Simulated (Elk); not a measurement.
# HRh: energy against a fixed spin moment

How stiff is the moment of HRh, and are there other minima?

Calculated with Elk 11.2.3 (patched build); LDA (Perdew-Wang); all-electron APW+lo, Dirac cores, scalar-relativistic bands.

**1. Set-up**

It takes space group Fm-3m (No. 225, cubic). Conventional cell: a = 4.025 Å, b = 4.025 Å, c = 4.025 Å, α = 90.00°, β = 90.00°, γ = 90.00°. H has 6 Rh at 2.01 Å nearest. Rh has 6 H at 2.01 Å nearest. Farther neighbours are not listed.

The cell comes from a database of computed structures and need not be the stable phase.

**2. The free run**

The free run shows where the moment settles by itself and gives the state from which the held runs start.

Moments are seeded by fields in the spheres (the last three columns under atoms), set against the wanted direction and reduced each loop.

File elk.in:

```
tasks
  0

xctype
  3

rgkmax
  7.0

nempty
  14

swidth
  0.005

reducebf
  0.5

epsengy
  1e-05

maxscl
  120

lmaxi
  2

spinpol
  .true.

sppath
  './'

avec
  0.00000000000 3.80303391820 3.80303391820
  3.80303391820 0.00000000000 3.80303391820
  3.80303391820 3.80303391820 0.00000000000

atoms
  2
  'H.in'
  1
  0.5000000000 0.5000000000 0.5000000000   0.000000 0.000000 0.000000
  'Rh.in'
  1
  0.0000000000 0.0000000000 0.0000000000   0.000000 0.000000 -0.075000

ngridk
  10 10 10
```

On the command line:

```bash
> OMP_NUM_THREADS=2 elk
```

Numbers of over 12 decimals in the logs are rounded to 6 here.

Log:

```text
Info(gndstate): no moment of its own; a second start begins; STATE.OUT holds the state before
Info(gndstate): the second start gave no lower state; one of another order, or behind a
 stronger field, isn't excluded

--- INFO.OUT ---
┌─────────────────────────┐
│ Elk code version 11.2.3 │
└─────────────────────────┘

All units are atomic (Hartree, Bohr, etc.)

┌─────────────────────────────────────────────────┐
│ Ground-state run starting from atomic densities │
└─────────────────────────────────────────────────┘

Lattice vectors :
   0.000000000       3.803033918       3.803033918
   3.803033918       0.000000000       3.803033918
   3.803033918       3.803033918       0.000000000

Reciprocal lattice vectors :
 -0.8260753707      0.8260753707      0.8260753707
  0.8260753707     -0.8260753707      0.8260753707
  0.8260753707      0.8260753707     -0.8260753707

Unit cell volume      :    110.0070686
Brillouin zone volume :    2.254857043

Muffin-tin inner radius fraction :   0.1000000000E-01

Nuclei treated as point charges

Species : 1 (H)
 parameters loaded from : H.in
 name : hydrogen
 nuclear charge    :   -1.000000000
 electronic charge :    1.000000000
 atomic mass :    1837.362221
 muffin-tin radius :    1.313561871
 number of radial points in muffin-tin :    197
 inner part over the whole radius :   0.9587629475E-02
 number on inner part of muffin-tin    :    129
 approximate nuclear radius :   0.2766748019E-04
 number of mesh points to nuclear radius :     39
 atomic positions (lattice), magnetic fields (Cartesian) :
  1 :   0.00000000  0.00000000  0.00000000    0.00000000  0.00000000  0.00000000

Species : 2 (Rh)
 parameters loaded from : Rh.in
 name : rhodium
 nuclear charge    :   -45.00000000
 electronic charge :    45.00000000
 atomic mass :    187585.2511
 muffin-tin radius :    2.439472047
 number of radial points in muffin-tin :    597
 inner part over the whole radius :   0.9849430418E-02
 number on inner part of muffin-tin    :    424
 approximate nuclear radius :   0.8524867730E-04
 number of mesh points to nuclear radius :    213
 atomic positions (lattice), magnetic fields (Cartesian) :
  1 :   0.50000000  0.50000000  0.50000000    0.00000000  0.00000000 -0.07500000

Total number of atoms per unit cell :    2
Total muffin-tin volume :    70.30396307
 ratio of muffin-tin to unit cell volume :   0.6390858693

Spin treatment :
 spin-polarised
 global magnetic field (Cartesian) :    0.000000000       0.000000000       0.000000000
 collinear magnetisation in z-direction

Number of Bravais lattice symmetries :   48
Number of crystal symmetries         :   48
Crystal has inversion symmetry
Real symmetric eigensolver will be used

k-point grid :     10    10    10
k-point offset :    0.000000000       0.000000000       0.000000000
k-point set is reduced with full crystal symmetry group
Total number of k-points :       47

Muffin-tin radius times maximum |G+k| :    7.000000000
 using average radius
Maximum |G+k| for APW functions       :    3.730315341
Maximum (1/2)|G+k|²                   :    6.957626271
Maximum |G| for potential and density :    12.00000000
Constant for pseudocharge density :    7
 order of it for each species :   12  14
 order of it for pair densities of each species (exact exchange by exxq0 0: 14) :    4  14
Radial integration step length :    1

G-vector grid sizes :     21    21    21
Number of G-vectors :     3215

Maximum angular momentum used for
 APW functions            :    8
 outer part of muffin-tin :    6
 inner part of muffin-tin :    2

Total nuclear charge    :   -46.00000000
Total core charge       :    28.00000000
Total valence charge    :    18.00000000
Total excess charge     :    0.000000000
Total electronic charge :    46.00000000

Effective Wigner radius, rₛ :   0.8295795741

Number of empty states         :     28
Total number of valence states :     76
Total number of core states    :     28

Third-order local-orbitals added for an l without core states : T
Total number of local-orbitals :     26

Exchange-correlation functional :      3     0     0
 Perdew-Wang/Ceperley-Alder, Phys. Rev. B 45, 13244 (1992)
 gradient requirement :    0
 local density approximation (LDA)

Smearing type :    3
 Fermi-Dirac
Smearing width :   0.5000000000E-02
Effective electronic temperature (K) :    1578.875124

Mixing type :    3
 Broyden mixing, J. Phys. A: Math. Gen. 17, L317 (1984)

Kohn-Sham potential initialised from atomic data

┌──────────────────────────────┐
│ Self-consistent loop started │
└──────────────────────────────┘

┌─────────────────┐
│ Loop number : 1 │
└─────────────────┘

Energies :
 Fermi                       :     0.260713
 sum of occupied eigenvalues :     -2855.8518317030
 electron kinetic            :      4976.5199104192
 core electron kinetic       :      4828.7626757007
 Coulomb                     :     -9623.6956853420
 Coulomb potential           :     -7657.7913435645
 nuclear-nuclear             :     -617.07344312755
 electron-nuclear            :     -10373.047830116
 Hartree                     :      1366.4255879014
 Madelung                    :     -5794.8000135598
 xc potential                :     -174.52144490274
 xc effective B-field        :    -0.24912222842506E-01
 external B-field            :      0.000000
 exchange                    :     -130.10442522779
 correlation                 :     -4.289028
 electron entropic           :    -0.16085790198189E-02
 total energy                :     -4781.5708365956
 (external B-field energy excluded from total)

Density of states at Fermi energy :    18.65266668
 (states/Hartree/unit cell)

Estimated indirect band gap :   0.4737671146E-02
 from k-point 20 to k-point 14
Estimated direct band gap   :   0.6644949840E-02
 at k-point 41

Charges :
 core                        :    28.00000000
 valence                     :    18.00000000
 interstitial                :    1.764940300
 muffin-tins (core leakage)
  species : 1 (H)
   atom 1                    :   0.8070528283     (   0.000000000    )
  species : 2 (Rh)
   atom 1                    :    43.42800687     ( -0.5169809331E-05)
 total in muffin-tins        :    44.23505970
 total calculated charge     :    45.99985165
 total charge                :    46.00000000
 error                       :   0.1483476655E-03

Moments :
 interstitial                :  -0.4503245485E-01
 muffin-tins
  species : 1 (H)
   atom 1                    :  -0.1823240879E-01
  species : 2 (Rh)
   atom 1                    :    1.307586759
 total in muffin-tins        :    1.289354350
 total moment                :    1.244321895

┌─────────────────┐
│ Loop number : 2 │
└─────────────────┘

Energies :
 Fermi                       :     0.261328
 sum of occupied eigenvalues :     -2855.8804133826
 electron kinetic            :      4976.1144277013
 core electron kinetic       :      4828.4451187585
 Coulomb                     :     -9623.8338708011
 Coulomb potential           :     -7657.7103624431
 nuclear-nuclear             :     -617.07344312755
 electron-nuclear            :     -10373.411220752
 Hartree                     :      1366.6507930782
 Madelung                    :     -5794.9786895796
 xc potential                :     -174.22961879826
 xc effective B-field        :    -0.24758332946961E-01
 external B-field            :      0.000000
 exchange                    :     -130.11282711201
 correlation                 :     -4.289274
 electron entropic           :    -0.16179390655073E-02
 total energy                :     -4782.1231625546
 (external B-field energy excluded from total)

Density of states at Fermi energy :    18.79934156
 (states/Hartree/unit cell)

Estimated indirect band gap :   0.4204334560E-02
 from k-point 20 to k-point 14
Estimated direct band gap   :   0.7054157139E-02
 at k-point 41

Charges :
 core                        :    28.00000000
 valence                     :    18.00000000
 interstitial                :    1.761136029
 muffin-tins (core leakage)
  species : 1 (H)
   atom 1                    :   0.8047386440     (   0.000000000    )
  species : 2 (Rh)
   atom 1                    :    43.43412533     ( -0.5169914843E-05)
 total in muffin-tins        :    44.23886397
 total calculated charge     :    45.99985145
 total charge                :    46.00000000
 error                       :   0.1485475392E-03

Moments :
 interstitial                :  -0.4489152478E-01
 muffin-tins
  species : 1 (H)
   atom 1                    :  -0.1818498185E-01
  species : 2 (Rh)
   atom 1                    :    1.303575079
 total in muffin-tins        :    1.285390098
 total moment                :    1.240498573

RMS change in Kohn-Sham potential (target) :   0.6561005215     (  0.1000000000E-05)
Absolute change in total energy (target)   :   0.5523259590     (  0.1000000000E-04)

[... loops 3 to 32 left out ...]

┌──────────────────┐
│ Loop number : 33 │
└──────────────────┘

Energies :
 Fermi                       :     0.393227
 sum of occupied eigenvalues :     -2850.9539068630
 electron kinetic            :      4981.9857029764
 core electron kinetic       :      4829.5288803468
 Coulomb                     :     -9628.5549695379
 Coulomb potential           :     -7654.3529003575
 nuclear-nuclear             :     -617.07344312755
 electron-nuclear            :     -10386.507636477
 Hartree                     :      1375.0261100670
 Madelung                    :     -5801.3785193592
 xc potential                :     -178.58670948191
 xc effective B-field        :    -0.51626095221655E-10
 external B-field            :      0.000000
 exchange                    :     -130.40959248245
 correlation                 :     -4.300514
 electron entropic           :    -0.45426638966733E-02
 total energy                :     -4781.2839156929
 (external B-field energy excluded from total)

Density of states at Fermi energy :    58.86897672
 (states/Hartree/unit cell)

Estimated indirect band gap :   0.1596035680E-02
 from k-point 43 to k-point 6
Estimated direct band gap   :   0.4878777018E-02
 at k-point 24

Charges :
 core                        :    28.00000000
 valence                     :    18.00000000
 interstitial                :    1.613559761
 muffin-tins (core leakage)
  species : 1 (H)
   atom 1                    :   0.6965076926     (   0.000000000    )
  species : 2 (Rh)
   atom 1                    :    43.68993255     ( -0.5173055829E-05)
 total in muffin-tins        :    44.38644024
 total calculated charge     :    45.99982195
 total charge                :    46.00000000
 error                       :   0.1780471535E-03

Moments :
 interstitial                :   0.7414766316E-06
 muffin-tins
  species : 1 (H)
   atom 1                    :   0.6391386857E-06
  species : 2 (Rh)
   atom 1                    :  -0.6047375468E-04
 total in muffin-tins        :  -0.5983461599E-04
 total moment                :  -0.5909313936E-04

RMS change in Kohn-Sham potential (target) :   0.7194129894E-07 (  0.1000000000E-05)
Absolute change in total energy (target)   :   0.2327141374E-05 (  0.1000000000E-04)

Convergence targets achieved

┌──────────────────┐
│ Loop number : 34 │
└──────────────────┘

Energies :
 Fermi                       :     0.393227
 sum of occupied eigenvalues :     -2850.9539068715
 electron kinetic            :      4981.9857029891
 core electron kinetic       :      4829.5288803543
 Coulomb                     :     -9628.5549695464
 Coulomb potential           :     -7654.3529003564
 nuclear-nuclear             :     -617.07344312755
 electron-nuclear            :     -10386.507636496
 Hartree                     :      1375.0261100770
 Madelung                    :     -5801.3785193682
 xc potential                :     -178.58670950421
 xc effective B-field        :    -0.51419285389068E-10
 external B-field            :      0.000000
 exchange                    :     -130.40959248287
 correlation                 :     -4.300514
 electron entropic           :    -0.45426638971788E-02
 total energy                :     -4781.2839156892
 (external B-field energy excluded from total)

Density of states at Fermi energy :    58.86897672
 (states/Hartree/unit cell)

Estimated indirect band gap :   0.1596039808E-02
 from k-point 43 to k-point 6
Estimated direct band gap   :   0.4878780503E-02
 at k-point 24

Charges :
 core                        :    28.00000000
 valence                     :    18.00000000
 interstitial                :    1.613559761
 muffin-tins (core leakage)
  species : 1 (H)
   atom 1                    :   0.6965076924     (   0.000000000    )
  species : 2 (Rh)
   atom 1                    :    43.68993255     ( -0.5173057634E-05)
 total in muffin-tins        :    44.38644024
 total calculated charge     :    45.99982195
 total charge                :    46.00000000
 error                       :   0.1780471512E-03

Moments :
 interstitial                :   0.7377049134E-06
 muffin-tins
  species : 1 (H)
   atom 1                    :   0.6380065340E-06
  species : 2 (Rh)
   atom 1                    :  -0.6035413369E-04
 total in muffin-tins        :  -0.5971612715E-04
 total moment                :  -0.5897842224E-04

┌──────────────────────────────┐
│ Self-consistent loop stopped │
└──────────────────────────────┘

Wrote STATE.OUT
```

The job ended after 56 s (2 threads of Intel Xeon Platinum 8375C at 2.90GHz (Ice Lake), shared host; peak memory 0.08 GiB; 1.8 min of CPU time).

The moments died away, and this build then starts once more from a stronger push, within the same count of loops. That gave no lower state.

Numbers from this step:

| Property | Result |
| --- | --- |
| final state | non-magnetic |

After 34 cycles the seed has died away: no moment is left.

**3. Moment fixed at 0 μB**

Holding the total moment away from its free value maps the energy around and beyond the minimum.

A uniform field is adjusted until the total moment meets the target; the run goes on from the state before.

elk.in: that of step 2 with these lines changed.

```diff
@@ -1,3 +1,3 @@
 tasks
-  0
+  1
 
@@ -30,2 +30,11 @@
 
+fsmtype
+  1
+
+momfix
+  0.000000 0.000000 0.000000
+
+taufsm
+  0.01
+
 sppath
@@ -45,3 +54,3 @@
   1
-  0.0000000000 0.0000000000 0.0000000000   0.000000 0.000000 -0.075000
+  0.0000000000 0.0000000000 0.0000000000   0.000000 0.000000 -0.000075
```

On the command line:

```bash
> OMP_NUM_THREADS=2 elk
```

Log:

```text
┌─────────────────────────┐
│ Elk code version 11.2.3 │
└─────────────────────────┘

All units are atomic (Hartree, Bohr, etc.)

┌──────────────────────────────────────────┐
│ Ground-state run resuming from STATE.OUT │
└──────────────────────────────────────────┘

Lattice vectors :
   0.000000000       3.803033918       3.803033918
   3.803033918       0.000000000       3.803033918
   3.803033918       3.803033918       0.000000000

Species : 1 (H)
 muffin-tin radius :    1.313561871
 atomic positions (lattice), magnetic fields (Cartesian) :
  1 :   0.00000000  0.00000000  0.00000000    0.00000000  0.00000000  0.00000000

Species : 2 (Rh)
 muffin-tin radius :    2.439472047
 atomic positions (lattice), magnetic fields (Cartesian) :
  1 :   0.50000000  0.50000000  0.50000000    0.00000000  0.00000000  0.00000000

Total number of atoms per unit cell :    2
Total muffin-tin volume :    70.30396307
 ratio of muffin-tin to unit cell volume :   0.6390858693

Spin treatment :
 spin-polarised
 global magnetic field (Cartesian) :    0.000000000       0.000000000       0.000000000
 collinear magnetisation in z-direction
 fixed spin moment (FSM) calculation, type :    1
  fixing total moment to (Cartesian) :
     0.000000000       0.000000000       0.000000000

Number of Bravais lattice symmetries :   48
Number of crystal symmetries         :   48
Crystal has inversion symmetry
Real symmetric eigensolver will be used

k-point grid :     10    10    10
k-point offset :    0.000000000       0.000000000       0.000000000
k-point set is reduced with full crystal symmetry group
Total number of k-points :       47

Muffin-tin radius times maximum |G+k| :    7.000000000
 using average radius
Maximum |G+k| for APW functions       :    3.730315341
Maximum (1/2)|G+k|²                   :    6.957626271
Maximum |G| for potential and density :    12.00000000
Constant for pseudocharge density :    7
 order of it for each species :   12  14
 order of it for pair densities of each species (exact exchange by exxq0 0: 14) :    4  14
Radial integration step length :    1

G-vector grid sizes :     21    21    21
Number of G-vectors :     3215

Maximum angular momentum used for
 APW functions            :    8
 outer part of muffin-tin :    6

Number of empty states         :     28
Total number of valence states :     76
Total number of core states    :     28

Third-order local-orbitals added for an l without core states : T
Total number of local-orbitals :     26

Exchange-correlation functional :      3     0     0
 Perdew-Wang/Ceperley-Alder, Phys. Rev. B 45, 13244 (1992)
 gradient requirement :    0
 local density approximation (LDA)

Smearing type :    3
 Fermi-Dirac
Smearing width :   0.5000000000E-02
Effective electronic temperature (K) :    1578.875124

Mixing type :    1
 Adaptive linear mixing

Potential read in from STATE.OUT

┌──────────────────────────────┐
│ Self-consistent loop started │
└──────────────────────────────┘

[... earlier loops left out ...]

┌─────────────────┐
│ Loop number : 3 │
└─────────────────┘

Energies :
 Fermi                       :     0.393227
 sum of occupied eigenvalues :     -2850.9539071881
 electron kinetic            :      4981.9857032779
 core electron kinetic       :      4829.5288806780
 Coulomb                     :     -9628.5549697326
 Coulomb potential           :     -7654.3529005080
 nuclear-nuclear             :     -617.07344312755
 electron-nuclear            :     -10386.507636737
 Hartree                     :      1375.0261101323
 Madelung                    :     -5801.3785194786
 xc potential                :     -178.58670995788
 xc effective B-field        :    -0.16345058878516E-11
 external B-field            :      0.000000
 exchange                    :     -130.40959248570
 correlation                 :     -4.300514
 electron entropic           :    -0.45426639108982E-02
 total energy                :     -4781.2839155895
 (external B-field energy excluded from total)

Density of states at Fermi energy :    58.86897689
 (states/Hartree/unit cell)

Estimated indirect band gap :   0.1597927525E-02
 from k-point 43 to k-point 6
Estimated direct band gap   :   0.4880485341E-02
 at k-point 24

Charges :
 core                        :    28.00000000
 valence                     :    18.00000000
 interstitial                :    1.613559765
 muffin-tins (core leakage)
  species : 1 (H)
   atom 1                    :   0.6965076860     (   0.000000000    )
  species : 2 (Rh)
   atom 1                    :    43.68993255     ( -0.5173055648E-05)
 total in muffin-tins        :    44.38644024
 total calculated charge     :    45.99982195
 total charge                :    46.00000000
 error                       :   0.1780471555E-03

Moments :
 interstitial                :   0.2334109570E-05
 muffin-tins
  species : 1 (H)
   atom 1                    :   0.1017963749E-05
  species : 2 (Rh)
   atom 1                    :  -0.7169656569E-05
 total in muffin-tins        :  -0.6151692820E-05
 total moment                :  -0.3817583250E-05

FSM global effective field   :  -0.8532167270E-06

┌──────────────────────────────┐
│ Self-consistent loop stopped │
└──────────────────────────────┘

Wrote STATE.OUT
```

The job ended after 5.4 s (2 threads; peak memory 0.07 GiB; 10 s of CPU time).

Numbers from this step:

```yaml
magnetization: 0 μB
```

Its energy is that of the free run within the threshold.

(Part 1 of 2 ends here.)

[Logs and program files are shortened in this print: banners, set-up blocks, solver, clock and traceback lines can be left out without a mark of their own.]

[Logs are printed without paths, hosts, clocks, repeated set-up lines and the standing remarks that a program may print on its own settings, such as how far it seeks lower states.]

[Hosts, paths, dates, database ids (printed as entryN), source tags and the programs' standing remarks are cut or masked in the printed files.]

[Where a cell is said to come from a database of computed structures, the database is the Materials Project.]
